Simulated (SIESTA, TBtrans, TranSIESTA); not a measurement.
# Transport through H2 in line between two Pt chains (relaxed at zero bias, lead layers held), part 2 of 3

The experiment to be met: platinum break junctions in hydrogen at 4.2 K show a sharp histogram peak just below 1 G0, assigned to one H2 molecule in the contact (Measurement of the conductance of a hydrogen molecule (2002), arXiv cond-mat/0208407). Aim: the current through H2 in line between two Pt chains (relaxed at zero bias, lead layers held) as the bias grows, with the potential solved under bias. The current runs along the third cell vector; the first and last atoms are layers of the leads.

SIESTA 5.4.2, TranSIESTA 5.4.2 and TBtrans 5.4.2; PBE, numerical atomic orbitals (DZP), PseudoDojo norm-conserving files converted to PSML; Green functions with half-infinite leads (the session's first sound run).

So far, conductance (G₀): step 5 (T(E) at 0 V, case first run) 0.940. Also open channels of the lead: step 5 4.00.

## Step 7: Transmission and current under bias, bias -0.3 V

This step: PBE, numerical atomic orbitals (DZP), PseudoDojo norm-conserving files converted to PSML; open system by non-equilibrium Green functions (TBtrans 5.4.2).

The transmission is formed anew from the Hamiltonian under bias, and the current is its integral weighted by the difference of the leads' Fermi functions.

File TBT.fdf:

```
TS.Voltage -0.3 eV
%block TBT.k
  1 0 0 0.0
  0 1 0 0.0
  0 0 1 0.0
%endblock TBT.k
%block TBT.Contour.line
  from -2.0125 eV to 2.0125 eV
  delta 0.025 eV
  method mid-rule
%endblock TBT.Contour.line
TBT.T.Bulk true
TBT.DOS.Gf true
TBT.T.Eig 3
TBT.Elecs.Eta 0.0001 eV
TBT.DOS.A true
TBT.Current.Orb true
%include DEV.fdf
```

Started as:

```bash
$ OMP_NUM_THREADS=1 mpirun -n 4 tbtrans TBT.fdf > main.tbt-0.3.out
```

Wall time 2.5 s (4 MPI ranks of Arm Neoverse V2, shared host); peak memory 0.19 GiB.

This step gave:

| Property | Result |
| --- | --- |
| transmission at the Fermi level | 0.9537 |
| current | -2.23e-5 A, both spins |

One spin; bias -0.3 V. The transmission by energy, zero at the mean Fermi level:

energy (eV), transmission and a bar from the least value:
```
   -2.000       1.00 ##########################
   -1.900       1.01 ###########################
   -1.825       1.02 ###########################
   -1.800       1.02 ###########################
   -1.700       0.99 #########################
   -1.600       1.00 ##########################
   -1.500       0.89 #################
   -1.400       1.04 #############################
   -1.300       1.04 #############################
   -1.225       1.04 #############################
   -1.200       1.04 #############################
   -1.100       1.04 #############################
   -1.000       1.03 ############################
   -0.900       1.03 ############################
   -0.800       1.02 ###########################
   -0.700       1.00 ##########################
   -0.600       0.98 ########################
   -0.500       0.96 ######################
   -0.400       0.94 #####################
   -0.300       0.92 ####################
   -0.200       0.92 ###################
   -0.100       0.93 ####################
    0.000       0.95 ######################
    0.100       1.00 ##########################
    0.175       1.06 ##############################
    0.200       0.67 
    0.300       0.86 ##############
    0.400       0.95 ######################
    0.450       1.01 ###########################
    0.500       0.74 #####
    0.600       0.75 ######
    0.700       0.82 ###########
    0.800       0.87 ###############
    0.900       0.91 ###################
    1.000       0.94 #####################
    1.100       0.96 #######################
    1.200       0.98 ########################
    1.300       0.99 #########################
    1.400       0.99 #########################
    1.500       1.00 #########################
    1.600       1.00 ##########################
    1.700       1.00 ##########################
    1.800       1.00 ##########################
    1.900       1.00 ##########################
    2.000       1.00 #########################
```

The current is -22.3 μA for both spins, so I/V is 0.959 G0. TBtrans prints one spin, half of that. By hand: Landauer's sum over the window from -0.15 to 0.15 eV: T at five even points is 0.924, 0.935, 0.954, 0.984, 1.05, Simpson's rule gives a mean of 0.963, and I ≈ 77.48 µS × 0.963 × -0.3 V = -22.4 μA, with sharp Fermi edges.

## Step 8: The open system under bias, bias -0.6 V

This step: PBE, numerical atomic orbitals (DZP), PseudoDojo norm-conserving files converted to PSML; open system by non-equilibrium Green functions (TranSIESTA 5.4.2).

The bias moves on to -0.6 V from the last converged density.

File DEV.fdf:

```
SystemLabel DEV
NumberOfAtoms 14
NumberOfSpecies 2
%block ChemicalSpeciesLabel
  1 78 Pt
  2 1 H
%endblock ChemicalSpeciesLabel
LatticeConstant 1.0 Ang
%block LatticeVectors
  9.000000 0.000000 0.000000
  0.000000 9.000000 0.000000
  0.000000 0.000000 30.155600
%endblock LatticeVectors
AtomicCoordinatesFormat Ang
%block AtomicCoordinatesAndAtomicSpecies
  4.500000 4.500000 1.200000 1
  4.500000 4.500000 3.600000 1
  4.500000 4.500000 6.000000 1
  4.500000 4.500000 8.400000 1
  4.500000 4.500000 10.693269 1
  4.500000 4.500000 13.014258 1
  4.500000 4.500000 14.631070 2
  4.500000 4.500000 15.524540 2
  4.500000 4.500000 17.141349 1
  4.500000 4.500000 19.462319 1
  4.500000 4.500000 21.755600 1
  4.500000 4.500000 24.155600 1
  4.500000 4.500000 26.555600 1
  4.500000 4.500000 28.955600 1
%endblock AtomicCoordinatesAndAtomicSpecies
XC.Functional GGA
XC.Authors PBE
PAO.BasisSize DZP
PAO.EnergyShift 0.01 Ry
PAO.SplitNorm 0.15
Mesh.Cutoff 300 Ry
ElectronicTemperature 300 K
Spin non-polarized
MaxSCFIterations 120
SCF.MustConverge true
SCF.DM.Tolerance 0.002
SCF.H.Tolerance 0.03 eV
TS.SCF.DM.Tolerance 0.0001
TS.SCF.H.Tolerance 3.675e-04 Ry
SCF.Mixer.Method Pulay
SCF.Mixer.Weight 0.1
SCF.Mixer.History 4
WriteMullikenPop 1
%block kgrid.MonkhorstPack
  1 0 0 0.0
  0 1 0 0.0
  0 0 5 0.0
%endblock kgrid.MonkhorstPack
%block TS.Elecs
  Left
  Right
%endblock TS.Elecs
%block TS.Elec.Left
  HS ELEC.TSHS
  DM-init bulk
  chemical-potential Left
  semi-inf-direction -A3
  electrode-position 1
  bulk true
  Eta 0.0001 eV
  Out-of-core true
  tbt.Out-of-core false
%endblock TS.Elec.Left
%block TS.Elec.Right
  HS ELEC.TSHS
  DM-init bulk
  chemical-potential Right
  semi-inf-direction +A3
  electrode-position end -1
  bulk true
  Eta 0.0001 eV
  Out-of-core true
  tbt.Out-of-core false
%endblock TS.Elec.Right
%block TS.ChemPots
  Left
  Right
%endblock TS.ChemPots
%block TS.ChemPot.Left
  mu V/2
  contour.eq
    begin
      C-Left
      T-Left
    end
%endblock TS.ChemPot.Left
%block TS.Contour.C-Left
  part circle
  from -120.0 eV + V/2 to -10 kT + V/2
  points 40
  method g-legendre
%endblock TS.Contour.C-Left
%block TS.Contour.T-Left
  part tail
  from prev to inf
  points 10
  method g-fermi
%endblock TS.Contour.T-Left
%block TS.ChemPot.Right
  mu -V/2
  contour.eq
    begin
      C-Right
      T-Right
    end
%endblock TS.ChemPot.Right
%block TS.Contour.C-Right
  part circle
  from -120.0 eV - V/2 to -10 kT - V/2
  points 40
  method g-legendre
%endblock TS.Contour.C-Right
%block TS.Contour.T-Right
  part tail
  from prev to inf
  points 10
  method g-fermi
%endblock TS.Contour.T-Right
TS.Elecs.Neglect.Principal true
TS.Contours.Eq.Pole 2.5 eV
%block TS.Contours.nEq
  neq
%endblock TS.Contours.nEq
%block TS.Contour.nEq.neq
  part line
  from -|V|/2 - 5 kT to |V|/2 + 5 kT
  delta 0.02 eV
  method mid-rule
%endblock TS.Contour.nEq.neq
SaveElectrostaticPotential true
DM.UseSaveDM true
SolutionMethod transiesta
TS.Voltage -0.6 eV
TS.SCF.dQ.Converge false
TS.Contours.nEq.Eta 0.005 eV
```

Started as:

```bash
$ OMP_NUM_THREADS=1 mpirun -n 4 siesta DEV.fdf > main.scf-0.6.out
```

Wall time 12 s (4 MPI ranks); peak memory 1 GiB.

Electrostatic, mean over the points within 1.5 Å of the atoms' projections. Potential energy less that at 0 V, bias -0.6 V against z:

```csv
z (Å),"potential energy less that at 0 V, bias -0.6 V (eV)"
0,-0.300
1,-0.294
2,-0.288
3,-0.283
4,-0.279
5,-0.279
6,-0.284
7,-0.305
8,-0.367
9,-0.345
10,-0.202
11,0.00295
12,-0.176
13,-0.153
14,-0.134
15,0.0267
16,0.162
17,0.265
18,0.258
19,0.248
20,0.292
21,0.273
22,0.266
23,0.263
24,0.265
25,0.269
26,0.275
27,0.281
28,0.288
29,0.294
30,0.301
```

The open region is not held to a fixed charge; it ends 0.019 electron over neutrality, which is small. Over a third of the bias falls in the electrode layers or within 2 Å of them; a longer scattering region was not tried.

## Step 9: Transmission and current under bias, bias -0.6 V

This step: PBE, numerical atomic orbitals (DZP), PseudoDojo norm-conserving files converted to PSML; open system by non-equilibrium Green functions (TBtrans 5.4.2).

TBT.fdf, as its differences from that of step 7:

```diff
@@ -1,2 +1,2 @@
-TS.Voltage -0.3 eV
+TS.Voltage -0.6 eV
 %block TBT.k
```

Started as:

```bash
$ OMP_NUM_THREADS=1 mpirun -n 4 tbtrans TBT.fdf > main.tbt-0.6.out
```

Run time: 2.5 s. Hardware: 4 MPI ranks; peak memory 0.19 GiB.

One spin; bias -0.6 V. Transmission against energy, zero at the mean Fermi level:

energy (eV), transmission and a bar from the least value:
```
   -2.000       0.99 ##########################
   -1.900       1.00 ###########################
   -1.800       0.99 ###########################
   -1.700       1.00 ###########################
   -1.600       1.00 ###########################
   -1.500       1.00 ###########################
   -1.400       0.98 ##########################
   -1.300       1.03 ############################
   -1.250       1.03 #############################
   -1.200       1.03 #############################
   -1.100       1.03 ############################
   -1.000       1.02 ############################
   -0.900       1.02 ############################
   -0.800       1.01 ###########################
   -0.700       1.00 ###########################
   -0.600       0.99 ##########################
   -0.500       0.97 #########################
   -0.400       0.96 ########################
   -0.300       0.95 ########################
   -0.200       0.95 ########################
   -0.100       0.97 #########################
    0.000       1.00 ###########################
    0.100       0.53 
    0.200       0.75 #############
    0.300       0.84 ##################
    0.400       0.97 #########################
    0.425       1.05 ##############################
    0.500       0.86 ###################
    0.600       0.92 ######################
    0.700       0.76 #############
    0.800       0.83 #################
    0.900       0.88 ####################
    1.000       0.92 ######################
    1.100       0.95 ########################
    1.200       0.97 #########################
    1.300       0.98 ##########################
    1.400       0.99 ##########################
    1.500       1.00 ###########################
    1.600       1.00 ###########################
    1.700       1.00 ###########################
    1.800       1.00 ###########################
    1.900       1.00 ###########################
    2.000       1.00 ###########################
```

The current is -38.0 μA for both spins, so I/V is 0.818 G0. TBtrans prints one spin, half of that.

## Step 10: Self-consistent junction under bias, bias -0.9 V

This step: PBE, numerical atomic orbitals (DZP), PseudoDojo norm-conserving files converted to PSML; open system by non-equilibrium Green functions (TranSIESTA 5.4.2).

The bias moves on to -0.9 V from the last converged density.

DEV.fdf, as its differences from that of step 8:

```diff
@@ -137,3 +137,3 @@
 SolutionMethod transiesta
-TS.Voltage -0.6 eV
+TS.Voltage -0.9 eV
 TS.SCF.dQ.Converge false
```

Started as:

```bash
$ OMP_NUM_THREADS=1 mpirun -n 4 siesta DEV.fdf > main.scf-0.9.out
```

Elapsed: 15 s, on 4 MPI ranks; peak memory 1 GiB.

Electrostatic, mean over the points within 1.5 Å of the atoms' projections. Potential energy less that at 0 V, bias -0.9 V against z:

```
z (Å)  potential energy less that at 0 V, bias -0.9 V (eV)
    0                                               -0.450
    1                                               -0.441
    2                                               -0.431
    3                                               -0.422
    4                                               -0.415
    5                                               -0.412
    6                                               -0.419
    7                                               -0.448
    8                                               -0.541
    9                                               -0.515
   10                                               -0.268
   11                                               0.0661
   12                                               -0.232
   13                                               -0.210
   14                                               -0.154
   15                                               0.0658
   16                                                0.258
   17                                                0.398
   18                                                0.389
   19                                                0.383
   20                                                0.440
   21                                                0.418
   22                                                0.412
   23                                                0.402
   24                                                0.402
   25                                                0.407
   26                                                0.415
   27                                                0.423
   28                                                0.432
   29                                                0.441
   30                                                0.451
```

The open region is not held to a fixed charge; it ends 0.023 electron over neutrality, which is small. The potential overshoots the leads' levels inside the junction.

## Step 11: Comparing the runs

Results by setting:

| bias (V) | excess charge of the open region (e) |
| --- | --- |
| -0.9 | 0.0231 |
| -0.6 | 0.0191 |
| -0.3 | 0.019 |

The runs together. Table of potential energy less that at 0 V by z:

| z (Å) | -0.9 (eV) | -0.6 (eV) | -0.3 (eV) |
| --- | --- | --- | --- |
| 0 | -0.450 | -0.300 | -0.150 |
| 1 | -0.441 | -0.294 | -0.146 |
| 2 | -0.431 | -0.288 | -0.142 |
| 3 | -0.422 | -0.283 | -0.139 |
| 4 | -0.415 | -0.279 | -0.135 |
| 5 | -0.412 | -0.279 | -0.132 |
| 6 | -0.419 | -0.284 | -0.131 |
| 7 | -0.448 | -0.305 | -0.132 |
| 8 | -0.541 | -0.367 | -0.139 |
| 9 | -0.515 | -0.345 | -0.143 |
| 10 | -0.268 | -0.202 | -0.138 |
| 11 | 0.0661 | 0.00295 | -0.0901 |
| 12 | -0.232 | -0.176 | -0.113 |
| 13 | -0.210 | -0.153 | -0.134 |
| 14 | -0.154 | -0.134 | -0.0829 |
| 15 | 0.0658 | 0.0267 | -0.00294 |
| 16 | 0.258 | 0.162 | 0.0712 |
| 17 | 0.398 | 0.265 | 0.133 |
| 18 | 0.389 | 0.258 | 0.121 |
| 19 | 0.383 | 0.248 | 0.110 |
| 20 | 0.440 | 0.292 | 0.143 |
| 21 | 0.418 | 0.273 | 0.131 |
| 22 | 0.412 | 0.266 | 0.127 |
| 23 | 0.402 | 0.263 | 0.126 |
| 24 | 0.402 | 0.265 | 0.127 |
| 25 | 0.407 | 0.269 | 0.130 |
| 26 | 0.415 | 0.275 | 0.134 |
| 27 | 0.423 | 0.281 | 0.138 |
| 28 | 0.432 | 0.288 | 0.142 |
| 29 | 0.441 | 0.294 | 0.146 |
| 30 | 0.451 | 0.301 | 0.150 |

## Step 12: Transmission and current under bias, bias -0.9 V

This step: PBE, numerical atomic orbitals (DZP), PseudoDojo norm-conserving files converted to PSML; open system by non-equilibrium Green functions (TBtrans 5.4.2).

TBT.fdf, as its differences from that of step 9:

```diff
@@ -1,2 +1,2 @@
-TS.Voltage -0.6 eV
+TS.Voltage -0.9 eV
 %block TBT.k
```

Started as:

```bash
$ OMP_NUM_THREADS=1 mpirun -n 4 tbtrans TBT.fdf > main.tbt-0.9.out
```

Elapsed: 2.5 s, on 4 MPI ranks; peak memory 0.2 GiB.

One spin; bias -0.9 V. The transmission by energy, zero at the mean Fermi level:

```csv
energy (eV),transmission
-2.000,0.975
-1.900,0.974
-1.800,0.976
-1.700,0.979
-1.600,0.982
-1.500,0.984
-1.400,0.984
-1.300,0.980
-1.200,0.699
-1.125,1.01
-1.100,1.01
-1.000,1.01
-0.900,1.00
-0.800,0.999
-0.700,0.993
-0.600,0.984
-0.500,0.974
-0.400,0.964
-0.300,0.955
-0.200,0.945
-0.100,0.671
0.000,0.344
0.100,0.668
0.200,0.781
0.275,0.946
0.300,0.740
0.400,0.785
0.500,0.830
0.600,0.871
0.700,0.912
0.750,0.928
0.800,0.737
0.900,0.845
1.000,0.895
1.100,0.930
1.200,0.955
1.300,0.972
1.400,0.984
1.500,0.991
1.600,0.996
1.700,0.998
1.800,0.998
1.900,0.998
2.000,0.997
```

The current is -53.2 μA for both spins, so I/V is 0.763 G0. TBtrans prints one spin, half of that. It rests on the potential of the step before, which overshoots the leads' levels, so it shares that doubt.

## Step 13: Side by side

Results by setting:

```csv
bias (V),"current (A, both spins)"
-0.9,-5.32e-5
-0.6,-3.80e-5
-0.3,-2.23e-5
```

The runs together. Transmission against energy, zero at the mean Fermi level:

```
energy (eV)   -0.9   -0.6   -0.3
     -2.000  0.975  0.992  0.998
     -1.800  0.976  0.994   1.02
     -1.600  0.982  0.999  0.999
     -1.400  0.984  0.984   1.04
     -1.250  0.968   1.03   1.04
     -1.225  0.940   1.03   1.04
     -1.200  0.699   1.03   1.04
     -1.125   1.01   1.03   1.04
     -1.000   1.01   1.02   1.03
     -0.800  0.999   1.01   1.02
     -0.600  0.984  0.985  0.979
     -0.400  0.964  0.956  0.936
     -0.200  0.945  0.950  0.921
      0.000  0.344  1.000  0.954
      0.175  0.753  0.718   1.06
      0.200  0.781  0.748  0.672
      0.275  0.946  0.821  0.833
      0.400  0.785  0.974  0.950
      0.425  0.796   1.05  0.978
      0.600  0.871  0.915  0.749
      0.750  0.928  0.800  0.845
      0.800  0.737  0.833  0.870
      1.000  0.895  0.920  0.939
      1.200  0.955  0.967  0.977
      1.400  0.984  0.990  0.994
      1.600  0.996  0.998  0.999
      1.800  0.998  0.999  0.999
      2.000  0.997  0.997  0.996
```

## Step 14: Current against voltage, case first run

This step: PBE, numerical atomic orbitals (DZP), PseudoDojo norm-conserving files converted to PSML; open system by non-equilibrium Green functions (SIESTA post-processed).

The currents of all voltages are gathered, beside the estimate that a fixed zero-bias T(E) would give.

The current through one cell, both spins by bias:

```
bias (V)  self-consistent (μA)  from the zero-bias transmission (μA)
   0.000                     0                                     0
  -0.300                 -22.3                                 -22.0
  -0.600                 -38.0                                 -44.3
  -0.900                 -53.2                                 -64.2
```

(Continued in part 3 of 3.)

[Logs are printed without paths, hosts, clocks, repeated set-up lines and the standing remarks that a program may print on its own settings, such as how far it seeks lower states.]

[Hosts, paths, dates, database ids (printed as entryN), source tags and the programs' standing remarks are cut or masked in the printed files.]
